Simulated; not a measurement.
# Re (P6_3/mmc, 2 atoms in the cell): stress along the axis against strain, fitted and tested on a withheld row

System: Re (P6_3/mmc, 2 atoms in the cell), 2 Re in the cell. From the study “Re (P6_3/mmc, 2 atoms in the cell) under uniaxial strain along c”.

Method: DFT LDA, scalar-relativistic, plane waves, PAW; PAW set soft_1. Settings shared by all rows: cutoff 420 eV. Spin-orbit coupling is left out, which can matter for the heavy elements here. The PAW files were made for PBE; the program adapts parts of them to the functional of the run, but their partial waves stay those of PBE, an approximation that was not tested in this session. Only the zone centre was solved, so an instability at another wavevector cannot show here.

Stress is positive in compression; energies are extrapolated to zero smearing, and E0 is that at rest; the edges not held and the atoms are relaxed in each cell; all runs use 18×18×12 k points and Methfessel-Paxton smearing of 0.2 eV.

Results; the value marked ? is withheld:

```tsv
strain (%)	stress along the axis (GPa)
-4	25.28
-3	?
-2	12.25
-1	6.10
0	0.00
1	-6.01
2	-11.97
3	-17.69
4	-22.96
```

Choose a law, fit it, and give the withheld stress along the axis (strain = -3 %).

**Law.** Hooke's law makes the stress proportional to the strain at first, and higher-order elasticity bends the line, so a cubic is fitted; stress is positive in compression. In symbols, σ = c0 + c1 x + c2 x² + c3 x³, x in %, with stress along the axis in GPa.

**Fit.** Least squares on 8 rows gives c0 = -0.077753, c1 = -6.0838, c2 = 0.074328 and c3 = 0.0030635.

```tsv
strain (%)	computed	fit	computed − fit
-4	25.28	25.251	0.029
-2	12.25	12.363	-0.113
-1	6.10	6.077	0.023
0	0.00	-0.078	0.078
1	-6.01	-6.084	0.074
2	-11.97	-11.924	-0.046
3	-17.69	-17.577	-0.113
4	-22.96	-23.028	0.068
```

The slope at zero strain gives a Young’s modulus of −100 c1 = 608 GPa along c.

**Prediction.** At strain = -3 % the law predicts 18.760 GPa. The computed value is 18.59 GPa, 0.170 below the prediction (0.9 % of it). The row lies between fitted rows, so this is an interpolation. The miss is 2.3 times the rms residual of the fit, 0.075.

Wall times in the study that this comes from, which may hold more runs than are used here (LDA, Re, 2 atoms, cutoff 420 eV), all on 4 threads of AMD EPYC (Zen 3), shared host:

| run | k-mesh | runs | wall time |
| --- | --- | --- | --- |
| cell relaxation | 9×9×4 | 1 | 11 s |
| cell relaxation | 18×18×10 | 1 | 33 s |
| cell relaxation | 18×18×12 | 9 | 34 to 80 s each |
| DFPT phonons | 18×18×12 | 9 | 52 s to 1.8 min each |

[Logs are printed without paths, hosts, clocks, repeated set-up lines and the standing remarks that a program may print on its own settings, such as how far it seeks lower states.]

[Hosts, paths, dates, database ids (printed as entryN), source tags and the programs' standing remarks are cut or masked in the printed files.]
